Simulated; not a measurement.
# Preparing KSbO3 (R-3) as a host crystal, part 3 of 3

Before any defect goes in: KSbO3 (R-3) at rest, and how it screens a charge.

Plane-wave PAW DFT, LDA; relaxation of the host's cell and atoms; PAW set soft_1 (the session's first sound run).

So far. Step 3 (Dielectric tensors of the host): The principal values of the electronic dielectric tensor are 2.84, 3.48 and 3.48. The principal values of the static dielectric tensor are 5.57, 8.11 and 8.11.

## (6) Defect free supercell relaxed from its symmetric sites

This cell, the one that will hold the defects, is built from the relaxed host. Its coarser k-points can move the atoms a little, so it is relaxed from the symmetric sites, as the reference for the test of stability.

This step: plane-wave PAW DFT, LDA; relaxation of the defect-free supercell from its symmetric sites; PAW set soft_1.

pristine.symmetric/input.yaml reads:

```yaml
crystal:
  lattice:
    - [-5.3605838187, 9.2848035323, -2.54e-08]
    - [-10.7211676375, 0.0, 0.0]
    - [-2.6802919094, 1.5474672716, 5.9333127609]
  atoms:
    - { symbol: K, position: [0.1790105104, 0.1790105104, 0.9259369376] }
    - { symbol: K, position: [0.3209894896, 0.3209894896, 0.0740630624] }
    - { symbol: Sb, position: [0.4182800906, 0.4182800906, 0.4903194567] }
    - { symbol: Sb, position: [0.0817199094, 0.0817199094, 0.5096805433] }
    - { symbol: O, position: [0.084992028, 0.2790227783, 0.3080890282] }
    - { symbol: O, position: [0.415007972, 0.2209772217, 0.6919109718] }
    - { symbol: O, position: [0.2790227783, 0.4819406796, 0.3080890282] }
    - { symbol: O, position: [0.2209772217, 0.0180593204, 0.6919109718] }
    - { symbol: O, position: [0.4819406796, 0.084992028, 0.3080890282] }
    - { symbol: O, position: [0.0180593204, 0.415007972, 0.6919109718] }
    - { symbol: K, position: [0.1790105104, 0.6790105104, 0.9259369376] }
    - { symbol: K, position: [0.3209894896, 0.8209894896, 0.0740630624] }
    - { symbol: Sb, position: [0.4182800906, 0.9182800906, 0.4903194567] }
    - { symbol: Sb, position: [0.0817199094, 0.5817199094, 0.5096805433] }
    - { symbol: O, position: [0.084992028, 0.7790227783, 0.3080890282] }
    - { symbol: O, position: [0.415007972, 0.7209772217, 0.6919109718] }
    - { symbol: O, position: [0.2790227783, 0.9819406796, 0.3080890282] }
    - { symbol: O, position: [0.2209772217, 0.5180593204, 0.6919109718] }
    - { symbol: O, position: [0.4819406796, 0.584992028, 0.3080890282] }
    - { symbol: O, position: [0.0180593204, 0.915007972, 0.6919109718] }
    - { symbol: K, position: [0.6790105104, 0.1790105104, 0.9259369376] }
    - { symbol: K, position: [0.8209894896, 0.3209894896, 0.0740630624] }
    - { symbol: Sb, position: [0.9182800906, 0.4182800906, 0.4903194567] }
    - { symbol: Sb, position: [0.5817199094, 0.0817199094, 0.5096805433] }
    - { symbol: O, position: [0.584992028, 0.2790227783, 0.3080890282] }
    - { symbol: O, position: [0.915007972, 0.2209772217, 0.6919109718] }
    - { symbol: O, position: [0.7790227783, 0.4819406796, 0.3080890282] }
    - { symbol: O, position: [0.7209772217, 0.0180593204, 0.6919109718] }
    - { symbol: O, position: [0.9819406796, 0.084992028, 0.3080890282] }
    - { symbol: O, position: [0.5180593204, 0.415007972, 0.6919109718] }
    - { symbol: K, position: [0.6790105104, 0.6790105104, 0.9259369376] }
    - { symbol: K, position: [0.8209894896, 0.8209894896, 0.0740630624] }
    - { symbol: Sb, position: [0.9182800906, 0.9182800906, 0.4903194567] }
    - { symbol: Sb, position: [0.5817199094, 0.5817199094, 0.5096805433] }
    - { symbol: O, position: [0.584992028, 0.7790227783, 0.3080890282] }
    - { symbol: O, position: [0.915007972, 0.7209772217, 0.6919109718] }
    - { symbol: O, position: [0.7790227783, 0.9819406796, 0.3080890282] }
    - { symbol: O, position: [0.7209772217, 0.5180593204, 0.6919109718] }
    - { symbol: O, position: [0.9819406796, 0.584992028, 0.3080890282] }
    - { symbol: O, position: [0.5180593204, 0.915007972, 0.6919109718] }
basis:
  ecutwfc: 420
  xc_grid: 2
hamiltonian:
  xc: lda
  pseudopotentials: { kind: paw, paw: { folder: soft_1 }, xc_functional: pbe }
kpoints:
  mp_grid: { grid: [1, 1, 1], shift: [0.25, 0.25, 0.25] }
scf:
  occupations: { method: fermi_dirac, width: 0.01 }
  max_iter: 80
output:
  forces: true
relax:
  f_tol: 0.01
  max_steps: 60
  escape_saddle: false
checkpoint:
  write: "../pristine.symmetric.run"
  compress: false
  write_wavefunctions: false
  write_every: 100000
```

Run with:

```bash
> dft run input.yaml --threads 4 --pin off --max-ram 15073MiB --backend cpu --events-out ev --progress --plain --runs-dir out
```

Numbers of over 12 decimals in the logs are rounded to 6 here.

Log:

```text
[...]
Crystal: 40 atoms, lattice volume = 590.625 Å³
Basis set: ecut = 420 eV, 11471 PW (Γ), exchange–correlation on 144×144×90 points (8 copies of the dense FFT grid, shifted against one another)
Bands: 208, of which v1, the nominal top of the filled ones, is band 168 counted from 1 (167 counted from 0)
Symmetry: 8 space group operations
[...]
k-points: 1
[...]
SCF iter   1: F=—  HF=-76006.991209 eV  |F-HF|=—  |Δ(HF+E_count)|=         —  Δρ=6.38e-2  dr2=4.54e1  ethr=3.10e-3  ⟨swp⟩=7.0  Hψ=921  notcnv=0  defer=13
[...]
SCF iter   9: F=-75989.562734 eV  HF=-75989.562734 eV  |F-HF|=7.64e-7  |Δ(HF+E_count)|=   1.61e-5  Δρ=1.09e-5  dr2=1.20e-6  ethr=7.44e-10  ⟨swp⟩=5.0  Hψ=671  notcnv=0
SCF 1 converged in 9 iterations: F = -75989.562734 eV  dr2 = 1.20e-6
[...]
relax step   1: F+E_penalty+E_count = -75989.56273429 eV  Δ(F+E_penalty+E_count) = +0.000e0 eV  max|allowed force component| = 1.167e-2 eV/Å  Δτ_max = 0.0000 Å  (9 SCF iters, dr2 threshold 2.50e-6 eV, accepted)
[...]
SCF iter   5: F=-75989.562880 eV  HF=-75989.562880 eV  |F-HF|=3.39e-8  |Δ(HF+E_count)|=   1.05e-6  Δρ=4.42e-6  dr2=9.81e-8  ethr=2.98e-11  ⟨swp⟩=3.0  Hψ=828  notcnv=0
SCF 2 converged in 5 iterations: F = -75989.562880 eV  dr2 = 9.81e-8
relax step   2: F+E_penalty+E_count = -75989.56287957 eV  Δ(F+E_penalty+E_count) = -1.453e-4 eV  max|allowed force component| = 4.886e-3 eV/Å  Δτ_max = 0.0045 Å  (5 SCF iters, accepted)
SCF converged after 5 iterations
Free energy (F): -75989.562880 eV
[...]
Internal energy: -75989.562880 eV  (E = F + TS)
E sigma→0 (E₀):  -75989.562880 eV
Fermi energy:    7.273122 eV
[...]
--- Forces (eV/Å), atoms counted from 1 ---
  atom   1  K     -0.00488553    -0.00168771     0.00084860
  atom   2  K      0.00488553     0.00168771    -0.00084860
  atom   3  Sb     0.00274449    -0.00164478     0.00305999
  atom   4  Sb    -0.00274449     0.00164478    -0.00305999
  atom   5  O      0.00067528    -0.00077051     0.00125793
  atom   6  O     -0.00067528     0.00077051    -0.00125793
  atom   7  O      0.00079040    -0.00028970     0.00047765
  atom   8  O     -0.00079040     0.00028970    -0.00047765
  atom   9  O      0.00182818    -0.00092598    -0.00193500
  atom  10  O     -0.00182818     0.00092598     0.00193500
  atom  11  K     -0.00488553    -0.00168771     0.00084860
  atom  12  K      0.00488553     0.00168771    -0.00084860
  atom  13  Sb     0.00274449    -0.00164478     0.00305999
  atom  14  Sb    -0.00274449     0.00164478    -0.00305999
  atom  15  O      0.00067528    -0.00077051     0.00125793
  atom  16  O     -0.00067528     0.00077051    -0.00125793
  atom  17  O      0.00079040    -0.00028970     0.00047765
  atom  18  O     -0.00079040     0.00028970    -0.00047765
  atom  19  O      0.00182818    -0.00092598    -0.00193500
  atom  20  O     -0.00182818     0.00092598     0.00193500
  atom  21  K     -0.00488553    -0.00168771     0.00084860
  atom  22  K      0.00488553     0.00168771    -0.00084860
  atom  23  Sb     0.00274449    -0.00164478     0.00305999
  atom  24  Sb    -0.00274449     0.00164478    -0.00305999
  atom  25  O      0.00067528    -0.00077051     0.00125793
  atom  26  O     -0.00067528     0.00077051    -0.00125793
  atom  27  O      0.00079040    -0.00028970     0.00047765
  atom  28  O     -0.00079040     0.00028970    -0.00047765
  atom  29  O      0.00182818    -0.00092598    -0.00193500
  atom  30  O     -0.00182818     0.00092598     0.00193500
  atom  31  K     -0.00488553    -0.00168771     0.00084860
  atom  32  K      0.00488553     0.00168771    -0.00084860
  atom  33  Sb     0.00274449    -0.00164478     0.00305999
  atom  34  Sb    -0.00274449     0.00164478    -0.00305999
  atom  35  O      0.00067528    -0.00077051     0.00125793
  atom  36  O     -0.00067528     0.00077051    -0.00125793
  atom  37  O      0.00079040    -0.00028970     0.00047765
  atom  38  O     -0.00079040     0.00028970    -0.00047765
  atom  39  O      0.00182818    -0.00092598    -0.00193500
  atom  40  O     -0.00182818     0.00092598     0.00193500
  max |Σ_I F_I| component: 1.73e-18 eV/Å
--- Relaxed structure (2 steps of the walk, 2 accepted, 0 SCFs on fresh bases) ---
  F+E_penalty+E_count = -75989.56287957 eV   max|allowed force component| = 4.886e-3 eV/Å
  atoms:
    - { symbol: K, position: [0.179172, 0.178565, 0.925810] }
    - { symbol: K, position: [0.320828, 0.321435, 0.074190] }
    - { symbol: Sb, position: [0.418294, 0.418270, 0.490263] }
    - { symbol: Sb, position: [0.081706, 0.081730, 0.509737] }
    - { symbol: O, position: [0.084996, 0.278978, 0.308082] }
    - { symbol: O, position: [0.415004, 0.221022, 0.691918] }
    - { symbol: O, position: [0.278968, 0.482001, 0.308106] }
    - { symbol: O, position: [0.221032, 0.017999, 0.691894] }
    - { symbol: O, position: [0.481926, 0.085032, 0.308094] }
    - { symbol: O, position: [0.018074, 0.414968, 0.691906] }
    - { symbol: K, position: [0.179172, 0.678565, 0.925810] }
    - { symbol: K, position: [0.320828, 0.821435, 0.074190] }
    - { symbol: Sb, position: [0.418294, 0.918270, 0.490263] }
    - { symbol: Sb, position: [0.081706, 0.581730, 0.509737] }
    - { symbol: O, position: [0.084996, 0.778978, 0.308082] }
    - { symbol: O, position: [0.415004, 0.721022, 0.691918] }
    - { symbol: O, position: [0.278968, 0.982001, 0.308106] }
    - { symbol: O, position: [0.221032, 0.517999, 0.691894] }
    - { symbol: O, position: [0.481926, 0.585032, 0.308094] }
    - { symbol: O, position: [0.018074, 0.914968, 0.691906] }
    - { symbol: K, position: [0.679172, 0.178565, 0.925810] }
    - { symbol: K, position: [0.820828, 0.321435, 0.074190] }
    - { symbol: Sb, position: [0.918294, 0.418270, 0.490263] }
    - { symbol: Sb, position: [0.581706, 0.081730, 0.509737] }
    - { symbol: O, position: [0.584996, 0.278978, 0.308082] }
    - { symbol: O, position: [0.915004, 0.221022, 0.691918] }
    - { symbol: O, position: [0.778968, 0.482001, 0.308106] }
    - { symbol: O, position: [0.721032, 0.017999, 0.691894] }
    - { symbol: O, position: [0.981926, 0.085032, 0.308094] }
    - { symbol: O, position: [0.518074, 0.414968, 0.691906] }
    - { symbol: K, position: [0.679172, 0.678565, 0.925810] }
    - { symbol: K, position: [0.820828, 0.821435, 0.074190] }
    - { symbol: Sb, position: [0.918294, 0.918270, 0.490263] }
    - { symbol: Sb, position: [0.581706, 0.581730, 0.509737] }
    - { symbol: O, position: [0.584996, 0.778978, 0.308082] }
    - { symbol: O, position: [0.915004, 0.721022, 0.691918] }
    - { symbol: O, position: [0.778968, 0.982001, 0.308106] }
    - { symbol: O, position: [0.721032, 0.517999, 0.691894] }
    - { symbol: O, position: [0.981926, 0.585032, 0.308094] }
    - { symbol: O, position: [0.518074, 0.914968, 0.691906] }
```

The job ended after 5 s (4 threads of Intel Xeon Platinum 8488C (Sapphire Rapids), shared host; peak memory 0.99 GiB).

No atom moved by 0.005 Å in the relaxation.

## (7) Defect free supercell relaxed from displaced atoms

This step: plane-wave PAW DFT, LDA; relaxation of the defect-free supercell from random displacements, a test of the host's stability; PAW set soft_1.

pristine.rattled/input.yaml, as its differences from pristine.symmetric/input.yaml of step 6:

```diff
@@ -61,6 +61,6 @@
   f_tol: 0.01
-  max_steps: 60
-  escape_saddle: false
+  max_steps: 120
+  random_displacement: { amplitude: 0.08, seed: 3716 }
 checkpoint:
-  write: "../pristine.symmetric.run"
+  write: "../pristine.rattled.run"
   compress: false
```

Log:

```text
[...]
Crystal: 40 atoms, lattice volume = 590.625 Å³
Basis set: ecut = 420 eV, 11471 PW (Γ), exchange–correlation on 144×144×90 points (8 copies of the dense FFT grid, shifted against one another)
Bands: 208, of which v1, the nominal top of the filled ones, is band 168 counted from 1 (167 counted from 0)
Symmetry: 1 space group operations
k-points: 1
[...]
SCF iter   1: F=—  HF=-76005.115609 eV  |F-HF|=—  |Δ(HF+E_count)|=         —  Δρ=6.43e-2  dr2=4.67e1  ethr=3.10e-3  ⟨swp⟩=7.0  Hψ=913  notcnv=0  defer=15
[...]
SCF iter  11: F=-75987.301886 eV  HF=-75987.301885 eV  |F-HF|=1.96e-7  |Δ(HF+E_count)|=   5.93e-7  Δρ=1.10e-5  dr2=7.11e-7  ethr=7.44e-10  ⟨swp⟩=3.0  Hψ=781  notcnv=0
SCF 1 converged in 11 iterations: F = -75987.301886 eV  dr2 = 7.11e-7
[...]
relax step   1: F+E_penalty+E_count = -75987.30188565 eV  Δ(F+E_penalty+E_count) = +0.000e0 eV  max|allowed force component| = 3.290e0 eV/Å  Δτ_max = 0.0000 Å  (11 SCF iters, dr2 threshold 2.50e-6 eV, accepted)
[...]
relax step   2: F+E_penalty+E_count = -75988.97684544 eV  Δ(F+E_penalty+E_count) = -1.675e0 eV  max|allowed force component| = 1.740e0 eV/Å  Δτ_max = 0.1742 Å  (8 SCF iters, dr2 threshold 1.00e-4 eV, accepted)
relax step   3: F+E_penalty+E_count = -75989.56190010 eV  Δ(F+E_penalty+E_count) = -5.851e-1 eV  max|allowed force component| = 3.743e-2 eV/Å  Δτ_max = 0.1106 Å  (7 SCF iters, dr2 threshold 1.00e-4 eV, accepted)
relax step   4: F+E_penalty+E_count = -75989.56190464 eV  Δ(F+E_penalty+E_count) = -4.533e-6 eV  max|allowed force component| = 3.701e-2 eV/Å  Δτ_max = 0.0000 Å  (5 SCF iters, accepted)
relax step   5: F+E_penalty+E_count = -75989.56162518 eV  Δ(F+E_penalty+E_count) = +2.795e-4 eV  max|allowed force component| = 2.549e-2 eV/Å  Δτ_max = 0.0119 Å  (7 SCF iters, rejected (line search))
relax step   6: F+E_penalty+E_count = -75989.56264086 eV  Δ(F+E_penalty+E_count) = -7.362e-4 eV  max|allowed force component| = 2.213e-2 eV/Å  Δτ_max = 0.0059 Å  (7 SCF iters, accepted)
relax step   7: F+E_penalty+E_count = -75989.56290997 eV  Δ(F+E_penalty+E_count) = -2.691e-4 eV  max|allowed force component| = 4.347e-3 eV/Å  Δτ_max = 0.0061 Å  (6 SCF iters, dr2 threshold 1.75e-7 eV, accepted)
[...]
SCF iter   2: F=-75989.562910 eV  HF=-75989.562910 eV  |F-HF|=1.40e-9  |Δ(HF+E_count)|=   7.22e-9  Δρ=2.28e-6  dr2=2.59e-8  ethr=2.17e-11  ⟨swp⟩=4.0  Hψ=571  notcnv=0
SCF 8 converged in 2 iterations: F = -75989.562910 eV  dr2 = 2.59e-8
relax step   8: F+E_penalty+E_count = -75989.56290999 eV  Δ(F+E_penalty+E_count) = -1.764e-8 eV  max|allowed force component| = 4.350e-3 eV/Å  Δτ_max = 0.0000 Å  (2 SCF iters, accepted)
SCF converged after 2 iterations
Free energy (F): -75989.562910 eV
[...]
Internal energy: -75989.562910 eV  (E = F + TS)
E sigma→0 (E₀):  -75989.562910 eV
Fermi energy:    7.273212 eV
[...]
--- Forces (eV/Å), atoms counted from 1 ---
  atom   1  K      0.00025152    -0.00081747     0.00064191
  atom   2  K     -0.00024551    -0.00010779     0.00142783
  atom   3  Sb     0.00285788    -0.00072377    -0.00025213
  atom   4  Sb    -0.00383427     0.00312100    -0.00028254
  atom   5  O      0.00079155    -0.00168659     0.00204069
  atom   6  O      0.00010487     0.00175079    -0.00260318
  atom   7  O      0.00113593    -0.00128052     0.00030618
  atom   8  O     -0.00034749     0.00123119    -0.00070734
  atom   9  O      0.00061663    -0.00021722    -0.00180023
  atom  10  O      0.00033679     0.00109279     0.00270365
  atom  11  K      0.00020107    -0.00019537    -0.00090078
  atom  12  K     -0.00089702     0.00106365    -0.00127407
  atom  13  Sb     0.00379042    -0.00284680    -0.00003539
  atom  14  Sb    -0.00400082     0.00172415    -0.00063960
  atom  15  O      0.00030675    -0.00209929     0.00130426
  atom  16  O     -0.00072582     0.00122335    -0.00121702
  atom  17  O      0.00026749    -0.00062690    -0.00023497
  atom  18  O     -0.00048795     0.00155824     0.00041937
  atom  19  O      0.00055957    -0.00100138    -0.00165201
  atom  20  O     -0.00021480     0.00050780     0.00251927
  atom  21  K      0.00125972     0.00009288     0.00044338
  atom  22  K     -0.00167213     0.00033717    -0.00000182
  atom  23  Sb     0.00244510    -0.00296399     0.00068191
  atom  24  Sb    -0.00435020     0.00242416    -0.00001887
  atom  25  O      0.00192564    -0.00216588     0.00177022
  atom  26  O     -0.00032706     0.00221257    -0.00195909
  atom  27  O      0.00011453    -0.00147751    -0.00066644
  atom  28  O     -0.00059271     0.00058141     0.00030782
  atom  29  O      0.00043177    -0.00170606    -0.00263813
  atom  30  O      0.00052122     0.00074858     0.00134188
  atom  31  K      0.00099664    -0.00005971    -0.00018728
  atom  32  K     -0.00017643    -0.00029057     0.00047706
  atom  33  Sb     0.00354231    -0.00193131     0.00052188
  atom  34  Sb    -0.00317640     0.00120552    -0.00001483
  atom  35  O      0.00018814    -0.00134719     0.00152825
  atom  36  O     -0.00048541     0.00151093    -0.00197148
  atom  37  O     -0.00042676    -0.00048981     0.00053737
  atom  38  O     -0.00017700     0.00092875     0.00032568
  atom  39  O     -0.00091311    -0.00104261    -0.00143081
  atom  40  O      0.00038824     0.00177303     0.00112795
  max |Σ_I F_I| component: 6.15e-5 eV/Å
--- Relaxed structure (8 steps of the walk, 7 accepted, 0 SCFs on fresh bases) ---
  F+E_penalty+E_count = -75989.56290999 eV   max|allowed force component| = 4.350e-3 eV/Å
  atoms:
    - { symbol: K, position: [0.178834, 0.179668, 0.924788] }
    - { symbol: K, position: [0.320447, 0.322376, 0.073089] }
    - { symbol: Sb, position: [0.417901, 0.419345, 0.489306] }
    - { symbol: Sb, position: [0.081318, 0.082697, 0.508677] }
    - { symbol: O, position: [0.084636, 0.279921, 0.307042] }
    - { symbol: O, position: [0.414625, 0.222112, 0.690950] }
    - { symbol: O, position: [0.278649, 0.482997, 0.307066] }
    - { symbol: O, position: [0.220572, 0.019043, 0.690918] }
    - { symbol: O, position: [0.481473, 0.086100, 0.307135] }
    - { symbol: O, position: [0.017734, 0.415953, 0.690833] }
    - { symbol: K, position: [0.178795, 0.679715, 0.924812] }
    - { symbol: K, position: [0.320392, 0.822294, 0.073253] }
    - { symbol: Sb, position: [0.417884, 0.919313, 0.489349] }
    - { symbol: Sb, position: [0.081335, 0.582718, 0.508636] }
    - { symbol: O, position: [0.084566, 0.779970, 0.307024] }
    - { symbol: O, position: [0.414663, 0.722056, 0.690940] }
    - { symbol: O, position: [0.278616, 0.982912, 0.307161] }
    - { symbol: O, position: [0.220598, 0.519122, 0.690823] }
    - { symbol: O, position: [0.481573, 0.586069, 0.307075] }
    - { symbol: O, position: [0.017676, 0.915955, 0.690872] }
    - { symbol: K, position: [0.678664, 0.179781, 0.924831] }
    - { symbol: K, position: [0.820548, 0.322252, 0.073086] }
    - { symbol: Sb, position: [0.917940, 0.419225, 0.489240] }
    - { symbol: Sb, position: [0.581293, 0.082808, 0.508704] }
    - { symbol: O, position: [0.584646, 0.280031, 0.307132] }
    - { symbol: O, position: [0.914577, 0.222016, 0.690846] }
    - { symbol: O, position: [0.778601, 0.482938, 0.307110] }
    - { symbol: O, position: [0.720639, 0.019066, 0.690850] }
    - { symbol: O, position: [0.981601, 0.085937, 0.307016] }
    - { symbol: O, position: [0.517617, 0.416119, 0.690971] }
    - { symbol: K, position: [0.678655, 0.679796, 0.924858] }
    - { symbol: K, position: [0.820584, 0.822266, 0.073083] }
    - { symbol: Sb, position: [0.917873, 0.919251, 0.489266] }
    - { symbol: Sb, position: [0.581366, 0.582786, 0.508680] }
    - { symbol: O, position: [0.584655, 0.780032, 0.307129] }
    - { symbol: O, position: [0.914576, 0.722008, 0.690837] }
    - { symbol: O, position: [0.778532, 0.982967, 0.307121] }
    - { symbol: O, position: [0.720703, 0.519081, 0.690808] }
    - { symbol: O, position: [0.981665, 0.585904, 0.306943] }
    - { symbol: O, position: [0.517543, 0.916144, 0.691030] }
```

It took 23 s on 4 threads; peak memory 0.98 GiB.

Relaxation path:

```csv
step,energy less that of the first step (eV),largest force component (eV/Å)
1,0.0000,3.2903
2,-1.6750,1.7396
3,-2.2600,0.0374
4,-2.2600,0.0370
5,-2.2597,0.0255
6,-2.2608,0.0221
7,-2.2610,0.0043
8,-2.2610,0.0043
```

Relaxation step 5 was tried and not accepted.

The relaxation ends 57 meV an atom lower than the displaced start, with a largest force component of 0.0043 eV/Å.

## (8) Results

```json
{
 "primitive cell vectors, lengths": "6.692, 6.692, 6.692 Å",
 "electronic dielectric constant": "principal values (2.84, 3.48, 3.48)",
 "static dielectric constant": "principal values (5.57, 8.11, 8.11)",
 "gap on the k-mesh of the response run (PBEsol)": "3.13 eV",
 "supercell relaxed in its symmetry less the displaced and relaxed one": "0.000 eV",
 "energy an atom at one point at (¼, ¼, ¼) less that on the dense mesh": "0.002 eV"
}
```

Step 7: The energy fell by 2.261 eV from the randomly displaced start; the atoms end within 0.005 Å of the sites as typed, once the mean shift is taken out. The displaced cell ends within 0.01 eV of the symmetric one relaxed in its symmetry, so no lower structure shows in this supercell. The k-mesh can miss the band edges, so this gap is an upper bound at this level. All at zero temperature.

[Logs are printed without paths, hosts, clocks, repeated set-up lines and the standing remarks that a program may print on its own settings, such as how far it seeks lower states.]

[Hosts, paths, dates, database ids (printed as entryN), source tags and the programs' standing remarks are cut or masked in the printed files.]

[Runs of the host that timed out are not shown.]

[For some hosts the program warned that the k-mesh of the response run may be too coarse for force constants and the static dielectric constant; such warnings are not always shown.]
